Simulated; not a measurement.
# Squeezing and shearing amorphous carbon (123 atoms)

Aim: relax amorphous carbon (123 atoms), then change its volume and shape to read moduli from the stress.

Method: Kohn-Sham DFT, PBE, PAW (set soft_2), plane waves.

## 1. Starting point

The cell holds 123 atoms: 123 C. Cell: a = 11.085 Å, b = 11.085 Å, c = 11.085 Å, α = 90.0°, β = 90.0°, γ = 90.0°. 123 atoms (123 C) placed at random at 1.8 g/cm³, melted at 6000 K for 10 ps at fixed volume with the LCBOP (Los and Fasolino, Phys. Rev. B 68, 024107 (2003)). Quenched from 5000 K to 300 K at 500 K/ps and fixed volume, held 5 ps, then minimised at fixed cell.

What the set-up can't give: The quench rate of 500 K/ps is orders of magnitude faster than experiment, which tends to freeze in extra defects. The network of bonds at the start is that of the classical potential that made the cell, and needn't be the one that DFT or experiment would give. The Brillouin zone is sampled at Γ only.

## 2. Single point at the start

A single point comes first, to see the forces before anything moves.

File input.yaml:

```yaml
crystal:
  lattice:
    - [11.0851, 0.0, 0.0]
    - [0.0, 11.0851, 0.0]
    - [0.0, 0.0, 11.0851]
  atoms:
    - { symbol: C, position: [0.55182, 0.04648, 0.21995] }
    - { symbol: C, position: [0.65825, 0.63205, 0.05931] }
    - { symbol: C, position: [0.29273, 0.35904, 0.39607] }
    - { symbol: C, position: [0.20737, 0.05499, 0.98882] }
    - { symbol: C, position: [0.69144, 0.57623, 0.34724] }
    - { symbol: C, position: [0.0351, 0.96142, 0.46996] }
    - { symbol: C, position: [0.72268, 0.27955, 0.38558] }
    - { symbol: C, position: [0.31909, 0.47082, 0.32718] }
    - { symbol: C, position: [0.42096, 0.13121, 0.90334] }
    - { symbol: C, position: [0.85008, 0.50987, 0.5907] }
    - { symbol: C, position: [0.3081, 0.79701, 0.37642] }
    - { symbol: C, position: [0.56093, 0.76976, 0.34687] }
    - { symbol: C, position: [0.98794, 0.37056, 0.46753] }
    - { symbol: C, position: [0.65394, 0.73876, 0.87437] }
    - { symbol: C, position: [0.17956, 0.58212, 0.92404] }
    - { symbol: C, position: [0.8079, 0.93787, 0.96228] }
    - { symbol: C, position: [0.29469, 0.50486, 0.67702] }
    - { symbol: C, position: [0.11852, 0.98529, 0.5687] }
    - { symbol: C, position: [0.7632, 0.72279, 0.80695] }
    - { symbol: C, position: [0.25265, 0.05692, 0.77238] }
    - { symbol: C, position: [0.19833, 0.70544, 0.96577] }
    - { symbol: C, position: [0.11951, 0.51154, 0.28051] }
    - { symbol: C, position: [0.19566, 0.47881, 0.99598] }
    - { symbol: C, position: [0.15095, 0.9725, 0.78488] }
    - { symbol: C, position: [0.523, 0.58076, 0.74017] }
    - { symbol: C, position: [0.7418, 0.03723, 0.34843] }
    - { symbol: C, position: [0.93623, 0.01883, 0.22924] }
    - { symbol: C, position: [0.45586, 0.10244, 0.14107] }
    - { symbol: C, position: [0.67411, 0.16579, 0.65323] }
    - { symbol: C, position: [0.29924, 0.10737, 0.65804] }
    - { symbol: C, position: [0.00107, 0.33187, 0.34376] }
    - { symbol: C, position: [0.6115, 0.49511, 0.68445] }
    [... 85 atom lines left out ...]
    - { symbol: C, position: [0.97965, 0.79673, 0.2143] }
    - { symbol: C, position: [0.38976, 0.58627, 0.70747] }
    - { symbol: C, position: [0.79546, 0.01876, 0.47144] }
    - { symbol: C, position: [0.09823, 0.91369, 0.67798] }
    - { symbol: C, position: [0.26173, 0.69453, 0.30195] }
    - { symbol: C, position: [0.86645, 0.61488, 0.21573] }
kpoints:
  mp_grid: { grid: [1, 1, 1] }
hamiltonian:
  xc: pbe
scf:
  occupations: { method: fermi_dirac, width: 0.025 }
output:
  forces: true
```

The run is started by

```bash
dft run input.yaml --threads 4 --pin off --max-ram 8192MiB --backend cpu --events-out ev --progress --plain --runs-dir out
```

Numbers of over 12 decimals in the logs are rounded to 6 here.

The program printed:

```text
Engine: dft, aarch64-unknown-linux-gnu
Pseudopotentials: kind: paw
Pseudopotential: C, paw, valence charge 4, recommended cutoff 420 eV (normal), C.paw
[... 5 lines on functional and potentials left out ...]
Crystal: 123 atoms, lattice volume = 1362.131 Å³
Basis set: ecut = 420 eV, 26745 PW (Γ), exchange–correlation on 150×150×150 points (8 copies of the dense FFT grid, shifted against one another)
Bands: 369, of which v1, the nominal top of the filled ones, is band 246 counted from 1 (245 counted from 0)
Symmetry: 1 space group operations
Space group: P1 (ITA 1), of the structure as read, at distance tolerance 1.1e-4 Å
k-points: 1
[... 3 lines on functional and potentials left out ...]
Initial density: superposition of atomic densities (neutral atoms: chi_scale 0, normalization atom), corrected by the library's trained network
Initial wavefunctions: pseudopotential atomic-orbital guess
Functional: x = pbe(κ = 0.804, μ = 0.219515), c = pbe(β = 0.066725)
SCF iter   1: F=—  HF=-30751.960981 eV  |F-HF|=—  |Δ(HF+E_count)|=         —  Δρ=1.28e-2  dr2=3.81e0  ethr=1.77e-3  ⟨swp⟩=6.0  Hψ=1628  notcnv=0  defer=71
preconditioner: auto → LDOS  [insulator: Δε(μ)=0.075 eV  Ē_g=13.406 eV  σ=0.025 eV  W_gap=0.64  n_scr=256 (ndim 8)  ℏωp=22.3 eV  f_vac=0.161  D(μ)=24.09/eV (n_scr^D=122)  ε∞_Penn≈3.8  β→1.0]
SCF iter   2: F=—  HF=-30751.598352 eV  |F-HF|=—  |Δ(HF+E_count)|=   3.63e-1  Δρ=6.32e-3  dr2=8.62e-1  ethr=7.74e-4  ⟨swp⟩=3.0  Hψ=646  notcnv=0  defer=107
SCF iter   3: F=—  HF=-30751.474899 eV  |F-HF|=—  |Δ(HF+E_count)|=   1.23e-1  Δρ=1.85e-3  dr2=7.19e-2  ethr=1.75e-4  ⟨swp⟩=2.0  Hψ=465  notcnv=0  defer=23
automatic band count: iteration 3 solves 285 bands in place of 369: the levels show a gap, and the empty bands left out lie too high to hold charge; the band table lists the bands solved (type scf.n_extra_bands for more)
SCF iter   4: F=—  HF=-30751.466462 eV  |F-HF|=—  |Δ(HF+E_count)|=   8.44e-3  Δρ=6.60e-4  dr2=9.14e-3  ethr=1.46e-5  ⟨swp⟩=2.0  Hψ=508  notcnv=0  defer=23
SCF iter   5: F=—  HF=-30751.465466 eV  |F-HF|=—  |Δ(HF+E_count)|=   9.97e-4  Δρ=2.42e-4  dr2=1.17e-3  ethr=1.86e-6  ⟨swp⟩=2.0  Hψ=480  notcnv=0  defer=23
SCF iter   6: F=—  HF=-30751.465493 eV  |F-HF|=—  |Δ(HF+E_count)|=   2.72e-5  Δρ=1.20e-4  dr2=3.04e-4  ethr=2.37e-7  ⟨swp⟩=2.0  Hψ=384  notcnv=0  defer=23
SCF iter   7: F=—  HF=-30751.465450 eV  |F-HF|=—  |Δ(HF+E_count)|=   4.27e-5  Δρ=5.55e-5  dr2=5.90e-5  ethr=6.18e-8  ⟨swp⟩=2.0  Hψ=448  notcnv=0  defer=23
SCF iter   8: F=—  HF=-30751.463541 eV  |F-HF|=—  |Δ(HF+E_count)|=   1.91e-3  Δρ=2.82e-5  dr2=1.53e-5  ethr=1.20e-8  ⟨swp⟩=2.0  Hψ=513  notcnv=0  defer=23
SCF iter   9: F=—  HF=-30751.463541 eV  |F-HF|=—  |Δ(HF+E_count)|=   6.11e-7  Δρ=1.23e-5  dr2=2.94e-6  ethr=3.11e-9  ⟨swp⟩=2.0  Hψ=384  notcnv=0  defer=23
SCF iter  10: F=—  HF=-30751.463541 eV  |F-HF|=—  |Δ(HF+E_count)|=   1.10e-7  Δρ=5.81e-6  dr2=6.66e-7  ethr=5.98e-10  ⟨swp⟩=2.0  Hψ=447  notcnv=0  defer=23
SCF iter  11: F=—  HF=-30751.463540 eV  |F-HF|=—  |Δ(HF+E_count)|=   2.57e-8  Δρ=2.57e-6  dr2=1.40e-7  ethr=1.35e-10  ⟨swp⟩=2.0  Hψ=450  notcnv=0  defer=23
SCF iter  12: F=-30751.463540 eV  HF=-30751.463540 eV  |F-HF|=1.95e-8  |Δ(HF+E_count)|=   3.72e-9  Δρ=1.04e-6  dr2=2.59e-8  ethr=2.03e-11  ⟨swp⟩=3.0  Hψ=782  notcnv=0
SCF 1 converged in 12 iterations: F = -30751.463540 eV  dr2 = 2.59e-8
  greatest PAW one-centre occupation: 0.692 electrons in one spin orbital (limit 2), on the C atom at site 63 (counted from 0), in its partial waves of l = 0
SCF converged after 12 iterations
Free energy (F): -30751.463540 eV
Harris-Foulkes:  -30751.463540 eV  (|F-HF|=1.95e-8)
Internal energy: -30751.413632 eV  (E = F + TS)
E sigma→0 (E₀):  -30751.438586 eV
Entropy (-TS):   -0.049909 eV (-0.406 meV/atom)
Fermi energy:    4.446095 eV
--- Per-component energies (eV) ---
  E_band       = -1943.483303
  E_kinetic    = 10806.577679
  E_local      = -28123.304418  (includes V_loc(G=0)·N_el)
  E_nonlocal   = 3297.043676
  E_hartree    = 10007.310412
  E_xc         = -5784.485052
  E_vxc        = -7153.892423  (∫ρ·V_xc dr)
  E_paw        = -12177.196277  (= ΣΔE_a)
  E_vpaw       = -784.528072  (= ΣTr[D̂ρ^β])
  E_aug_tail   = 0.000848  (compensation charges beyond the density's cutoff)
  E_ewald      = -8777.360500
  E_smearing   = -0.049909  (= −TS)
  E_closure    = -0.000000  (closes the sum)
  Σ components = -30751.463540   (vs F -30751.463540, Δ=0.00e0)
--- Forces (eV/Å), atoms counted from 1 ---
  atom   1  C      1.02574461     1.31813908     1.87977376
  atom   2  C      0.85166541    -2.66009947    -0.93974552
  atom   3  C      1.37933196     0.11364469    -0.81741330
  atom   4  C      0.30557348    -1.04765431    -1.49844786
  atom   5  C     -0.74612863    -0.20739970     0.22998359
  atom   6  C      1.89799066    -0.36342084    -1.23211509
  atom   7  C      0.98532185     1.39696033     3.55383687
  atom   8  C     -0.90096544    -2.15322459     0.92889076
  atom   9  C     -0.50762416     0.25313035     0.57180681
  atom  10  C      0.45371927    -2.07426912     0.10479007
  atom  11  C      1.01217727     2.43523314    -0.27056923
  atom  12  C     -2.91963789    -0.19746621     3.23785896
  atom  13  C     -0.54333478     0.91449010    -1.08566723
  atom  14  C     -1.67988290    -1.31839654    -0.46806432
[...]
atom 122  C      0.49266688     1.56559353    -3.23755244
  atom 123  C     -0.61532667     0.56804044    -0.48698176
  max |Σ_I F_I| component: 4.87e-5 eV/Å
```

Elapsed: 17 s, on 4 threads of Arm Neoverse V1, shared host; peak memory 1.6 GiB; 62 s of CPU time.

The column dr2 measures how far the density is from self-consistency, as an energy; F and HF (Harris–Foulkes) agree once it is small.

The r.m.s. force at the start is 1.4 eV/Å.

## 3. Cell and atoms relaxed

The cell is relaxed with the atoms, since the starting lattice needn't suit this functional.

File input.yaml:

```yaml
crystal:
  lattice:
    - [11.0851, 0.0, 0.0]
    - [0.0, 11.0851, 0.0]
    - [0.0, 0.0, 11.0851]
  atoms:
    [... the 123 atom lines of step 2 ...]
kpoints:
  mp_grid: { grid: [1, 1, 1] }
hamiltonian:
  xc: pbe
scf:
  occupations: { method: fermi_dirac, width: 0.025 }
output:
  forces: true
relax:
  f_tol: 0.05
  max_steps: 150
  cell: {}
```

The program printed:

```text
[...]
Crystal: 123 atoms, lattice volume = 1362.131 Å³
Basis set: ecut = 420 eV, 26745 PW (Γ), exchange–correlation on 150×150×150 points (8 copies of the dense FFT grid, shifted against one another)
Bands: 369, of which v1, the nominal top of the filled ones, is band 246 counted from 1 (245 counted from 0)
Symmetry: 1 space group operations
[...]
k-points: 1
[...]
SCF iter   1: F=—  HF=-30751.960980 eV  |F-HF|=—  |Δ(HF+E_count)|=         —  Δρ=1.28e-2  dr2=3.81e0  ethr=1.77e-3  ⟨swp⟩=6.0  Hψ=1628  notcnv=0  defer=71
[...]
SCF iter  12: F=-30751.463540 eV  HF=-30751.463540 eV  |F-HF|=1.88e-8  |Δ(HF+E_count)|=   2.38e-9  Δρ=1.03e-6  dr2=2.50e-8  ethr=2.03e-11  ⟨swp⟩=3.0  Hψ=863  notcnv=0
SCF 1 converged in 12 iterations: F = -30751.463540 eV  dr2 = 2.50e-8
[...]
relax step   1: F+E_penalty+E_count = -30751.46354046 eV  Δ(F+E_penalty+E_count) = +0.000e0 eV  max|allowed force component| = 5.128e0 eV/Å  Δτ_max = 0.0000 Å  P = -13.740 GPa  Ω = 1362.131 Å³  (12 SCF iters, dr2 threshold 1.00e-7 eV, accepted)
[... from here on, the SCF cycles and remarks between the steps are left out ...]
relax step   2: F+E_penalty+E_count = -30762.79815473 eV  Δ(F+E_penalty+E_count) = -1.133e1 eV  max|allowed force component| = 2.766e0 eV/Å  Δτ_max = 0.1997 Å  P = -5.519 GPa  Ω = 1285.856 Å³  energy of the carried Pulay correction = +2.155e-1 eV  (7 SCF iters, dr2 threshold 1.23e-5 eV, accepted)
relax step   3: F+E_penalty+E_count = -30766.05363486 eV  Δ(F+E_penalty+E_count) = -3.255e0 eV  max|allowed force component| = 1.058e0 eV/Å  Δτ_max = 0.1486 Å  P = +2.502 GPa  Ω = 1231.738 Å³  energy of the carried Pulay correction = +3.761e-1 eV  (12 SCF iters, dr2 threshold 1.23e-5 eV, accepted)
relax step   4: F+E_penalty+E_count = -30766.70149661 eV  Δ(F+E_penalty+E_count) = -6.479e-1 eV  max|allowed force component| = 6.022e-1 eV/Å  Δτ_max = 0.1064 Å  P = +0.674 GPa  Ω = 1239.582 Å³  energy of the carried Pulay correction = +3.524e-1 eV  (9 SCF iters, dr2 threshold 1.23e-5 eV, accepted)
relax step   5: F+E_penalty+E_count = -30767.07553083 eV  Δ(F+E_penalty+E_count) = -3.740e-1 eV  max|allowed force component| = 7.243e-1 eV/Å  Δτ_max = 0.0908 Å  P = -0.663 GPa  Ω = 1245.348 Å³  energy of the carried Pulay correction = +3.351e-1 eV  (10 SCF iters, dr2 threshold 1.23e-5 eV, accepted)
relax step   6: F+E_penalty+E_count = -30767.46624986 eV  Δ(F+E_penalty+E_count) = -3.907e-1 eV  max|allowed force component| = 1.387e0 eV/Å  Δτ_max = 0.1530 Å  P = -1.182 GPa  Ω = 1246.138 Å³  energy of the carried Pulay correction = +3.327e-1 eV  (9 SCF iters, dr2 threshold 1.23e-5 eV, accepted)
relax step   7: F+E_penalty+E_count = -30768.27123000 eV  Δ(F+E_penalty+E_count) = -8.050e-1 eV  max|allowed force component| = 1.960e0 eV/Å  Δτ_max = 0.1994 Å  P = -1.058 GPa  Ω = 1241.829 Å³  energy of the carried Pulay correction = +3.456e-1 eV  (7 SCF iters, dr2 threshold 1.23e-5 eV, accepted)
relax step   8: F+E_penalty+E_count = -30768.52437964 eV  Δ(F+E_penalty+E_count) = -2.531e-1 eV  max|allowed force component| = 6.291e0 eV/Å  Δτ_max = 0.1941 Å  P = +0.218 GPa  Ω = 1232.838 Å³  energy of the carried Pulay correction = +3.728e-1 eV  (10 SCF iters, dr2 threshold 1.23e-5 eV, accepted)
relax step   9: F+E_penalty+E_count = -30769.06602117 eV  Δ(F+E_penalty+E_count) = -5.416e-1 eV  max|allowed force component| = 1.533e0 eV/Å  Δτ_max = 0.1922 Å  P = +2.417 GPa  Ω = 1223.272 Å³  energy of the carried Pulay correction = +4.018e-1 eV  (8 SCF iters, dr2 threshold 1.23e-5 eV, accepted)
relax step  10: F+E_penalty+E_count = -30769.48278605 eV  Δ(F+E_penalty+E_count) = -4.168e-1 eV  max|allowed force component| = 1.392e0 eV/Å  Δτ_max = 0.0757 Å  P = -0.934 GPa  Ω = 1241.466 Å³  energy of the carried Pulay correction = +3.467e-1 eV  (8 SCF iters, dr2 threshold 1.23e-5 eV, accepted)
relax step  11: F+E_penalty+E_count = -30769.58550058 eV  Δ(F+E_penalty+E_count) = -1.027e-1 eV  max|allowed force component| = 3.246e0 eV/Å  Δτ_max = 0.1104 Å  P = -0.128 GPa  Ω = 1238.923 Å³  energy of the carried Pulay correction = +3.544e-1 eV  (8 SCF iters, dr2 threshold 1.23e-5 eV, accepted)
relax step  12: F+E_penalty+E_count = -30769.86796995 eV  Δ(F+E_penalty+E_count) = -2.825e-1 eV  max|allowed force component| = 6.363e-1 eV/Å  Δτ_max = 0.0703 Å  P = +0.061 GPa  Ω = 1238.693 Å³  energy of the carried Pulay correction = +3.551e-1 eV  (7 SCF iters, dr2 threshold 1.23e-5 eV, accepted)
relax step  13: F+E_penalty+E_count = -30769.96902906 eV  Δ(F+E_penalty+E_count) = -1.011e-1 eV  max|allowed force component| = 5.042e-1 eV/Å  Δτ_max = 0.0559 Å  P = -0.038 GPa  Ω = 1238.819 Å³  energy of the carried Pulay correction = +3.547e-1 eV  (6 SCF iters, dr2 threshold 1.23e-5 eV, accepted)
relax step  14: F+E_penalty+E_count = -30770.05192783 eV  Δ(F+E_penalty+E_count) = -8.290e-2 eV  max|allowed force component| = 7.545e-1 eV/Å  Δτ_max = 0.0625 Å  P = -0.036 GPa  Ω = 1238.690 Å³  energy of the carried Pulay correction = +3.551e-1 eV  (6 SCF iters, dr2 threshold 1.23e-5 eV, accepted)
[...]
relax step  29: F+E_penalty+E_count = -30772.84840217 eV  Δ(F+E_penalty+E_count) = -5.243e-2 eV  max|allowed force component| = 7.775e-1 eV/Å  Δτ_max = 0.1775 Å  P = -0.124 GPa  Ω = 1235.133 Å³  energy of the carried Pulay correction = +3.658e-1 eV  (11 SCF iters, dr2 threshold 2.63e-6 eV, accepted)
[...]
relax step  32: F+E_penalty+E_count = -30772.77833448 eV  Δ(F+E_penalty+E_count) = +6.872e-1 eV  max|allowed force component| = 8.318e0 eV/Å  Δτ_max = 0.1950 Å  P = +1.572 GPa  Ω = 1228.382 Å³  energy of the carried Pulay correction = +3.863e-1 eV  (10 SCF iters, dr2 threshold 1.23e-5 eV, rejected (line search))
relax step  33: F+E_penalty+E_count = -30773.69932540 eV  Δ(F+E_penalty+E_count) = -2.337e-1 eV  max|allowed force component| = 1.037e0 eV/Å  Δτ_max = 0.0964 Å  P = -0.150 GPa  Ω = 1235.206 Å³  energy of the carried Pulay correction = +3.656e-1 eV  (14 SCF iters, accepted)
[...]
relax step  36: F+E_penalty+E_count = -30773.81333217 eV  Δ(F+E_penalty+E_count) = -2.623e-2 eV  max|allowed force component| = 3.364e-1 eV/Å  Δτ_max = 0.0260 Å  P = -0.007 GPa  Ω = 1233.966 Å³  energy of the carried Pulay correction = +3.693e-1 eV  (6 SCF iters, dr2 threshold 1.23e-5 eV, accepted)
relax step  37: F+E_penalty+E_count = -30773.83386300 eV  Δ(F+E_penalty+E_count) = -2.053e-2 eV  max|allowed force component| = 1.030e-1 eV/Å  Δτ_max = 0.0173 Å  P = -0.030 GPa  Ω = 1233.663 Å³  energy of the carried Pulay correction = +3.703e-1 eV  (6 SCF iters, dr2 threshold 7.07e-6 eV, accepted)
relax step  38: F+E_penalty+E_count = -30773.85312736 eV  Δ(F+E_penalty+E_count) = -1.926e-2 eV  max|allowed force component| = 1.402e-1 eV/Å  Δτ_max = 0.0393 Å  P = -0.013 GPa  Ω = 1232.778 Å³  energy of the carried Pulay correction = +3.729e-1 eV  (8 SCF iters, dr2 threshold 6.63e-7 eV, accepted)
relax step  39: F+E_penalty+E_count = -30773.85962191 eV  Δ(F+E_penalty+E_count) = -6.495e-3 eV  max|allowed force component| = 1.578e-1 eV/Å  Δτ_max = 0.0201 Å  P = -0.005 GPa  Ω = 1232.296 Å³  energy of the carried Pulay correction = +3.744e-1 eV  (7 SCF iters, dr2 threshold 1.23e-6 eV, accepted)
relax step  40: F+E_penalty+E_count = -30773.86248027 eV  Δ(F+E_penalty+E_count) = -2.858e-3 eV  max|allowed force component| = 5.720e-2 eV/Å  Δτ_max = 0.0184 Å  P = +0.002 GPa  Ω = 1232.219 Å³  energy of the carried Pulay correction = +3.746e-1 eV  (6 SCF iters, dr2 threshold 1.56e-6 eV, accepted)
relax step  41: F+E_penalty+E_count = -30773.86279483 eV  Δ(F+E_penalty+E_count) = -3.146e-4 eV  max|allowed force component| = 4.047e-2 eV/Å  Δτ_max = 0.0066 Å  P = +0.002 GPa  Ω = 1232.372 Å³  energy of the carried Pulay correction = +3.742e-1 eV  (6 SCF iters, dr2 threshold 2.05e-7 eV, accepted)
relax step  42: F+E_penalty+E_count = -30773.62476758 eV  Δ(F+E_penalty+E_count) = +2.380e-1 eV  max|allowed force component| = 3.898e-2 eV/Å  Δτ_max = 0.0000 Å  P = -0.308 GPa  Ω = 1232.372 Å³  stress off target by 3.79e-1 GPa  SCF on the basis re-selected at this cell (its energy is not comparable with the rows above)  (7 SCF iters)
relax step  43: F+E_penalty+E_count = -30773.64065406 eV  Δ(F+E_penalty+E_count) = -1.589e-2 eV  max|allowed force component| = 4.718e-2 eV/Å  Δτ_max = 0.0079 Å  P = +0.175 GPa  Ω = 1228.205 Å³  energy of the carried Pulay correction = +1.291e-2 eV  (7 SCF iters, dr2 threshold 3.59e-7 eV, accepted)
relax step  44: F+E_penalty+E_count = -30773.63877780 eV  Δ(F+E_penalty+E_count) = +1.876e-3 eV  max|allowed force component| = 1.973e-2 eV/Å  Δτ_max = 0.0025 Å  P = +0.017 GPa  Ω = 1229.152 Å³  energy of the carried Pulay correction = +9.996e-3 eV  (6 SCF iters, dr2 threshold 9.74e-8 eV, accepted)
relax step  45: F+E_penalty+E_count = -30773.63012983 eV  Δ(F+E_penalty+E_count) = +8.648e-3 eV  max|allowed force component| = 1.980e-2 eV/Å  Δτ_max = 0.0000 Å  P = +0.009 GPa  Ω = 1229.152 Å³  stress off target by 1.88e-2 GPa  SCF on the basis re-selected at this cell (its energy is not comparable with the rows above)  (6 SCF iters)
[...]
SCF converged after 6 iterations
Free energy (F): -30773.630130 eV
[...]
Internal energy: -30773.620780 eV  (E = F + TS)
E sigma→0 (E₀):  -30773.625455 eV
Entropy (-TS):   -0.009349 eV (-0.076 meV/atom)
Fermi energy:    5.600447 eV
[...]
--- Forces (eV/Å), atoms counted from 1 ---
  atom   1  C     -0.00216790     0.00084571    -0.00252006
  atom   2  C     -0.00053183     0.00017039    -0.00081428
  atom   3  C     -0.00174465     0.00559115     0.00123001
  atom   4  C      0.00267338    -0.00102188     0.00476688
  atom   5  C     -0.00056925    -0.00398311    -0.00473684
  atom   6  C     -0.00159961     0.00464126     0.00836668
  atom   7  C      0.00153562     0.00730105    -0.00237794
  atom   8  C      0.00233289    -0.00354443     0.00030726
  atom   9  C      0.00325109    -0.00213115    -0.00514107
  atom  10  C      0.00020689    -0.00495879    -0.00237976
  atom  11  C     -0.00293528     0.00459065     0.00205572
  atom  12  C      0.00511354    -0.00324795     0.00750417
  atom  13  C      0.00059276     0.00021100    -0.00460673
  atom  14  C      0.00098633     0.00223849    -0.00184997
[...]
atom 122  C     -0.00165875     0.00489002    -0.00203442
  atom 123  C     -0.00122912     0.00188434    -0.00801989
  max |Σ_I F_I| component: 5.34e-6 eV/Å
--- Stress (GPa, compression-positive) ---
        0.014970       0.007050      -0.004432
        0.007050       0.005803       0.008257
       -0.004432       0.008257       0.006513
  P = ⅓ Tr σ = 0.0091 GPa (0.091 kbar)
--- Relaxed structure (43 steps of the walk, 40 accepted, 2 SCFs on fresh bases) ---
  F+E_penalty+E_count = -30773.63012983 eV   max|allowed force component| = 1.980e-2 eV/Å   (the final SCF, on the basis selected at the relaxed cell)
  cell:  # Å, volume = 1229.1521 Å³
    - [10.734195, 0.090917, -0.126924]
    - [0.090917, 10.484436, 0.097942]
    - [-0.126924, 0.097942, 10.924959]
  atoms:
    - { symbol: C, position: [0.541538, 0.038578, 0.221325] }
    - { symbol: C, position: [0.646209, 0.646313, 0.044154] }
    - { symbol: C, position: [0.283449, 0.354863, 0.377064] }
    - { symbol: C, position: [0.208708, 0.068859, 0.979063] }
[...]
- { symbol: C, position: [0.864108, 0.602533, 0.211440] }
```

Wall time 11 min (4 threads); peak memory 1.7 GiB.

The relaxation converged after 43 steps, with a largest force component of 0.020 eV/Å.

[end of part 1 of 3]

[Logs are printed without paths, hosts, clocks, repeated set-up lines and the standing remarks that a program may print on its own settings, such as how far it seeks lower states.]

[Hosts, paths, dates, database ids (printed as entryN), source tags and the programs' standing remarks are cut or masked in the printed files.]
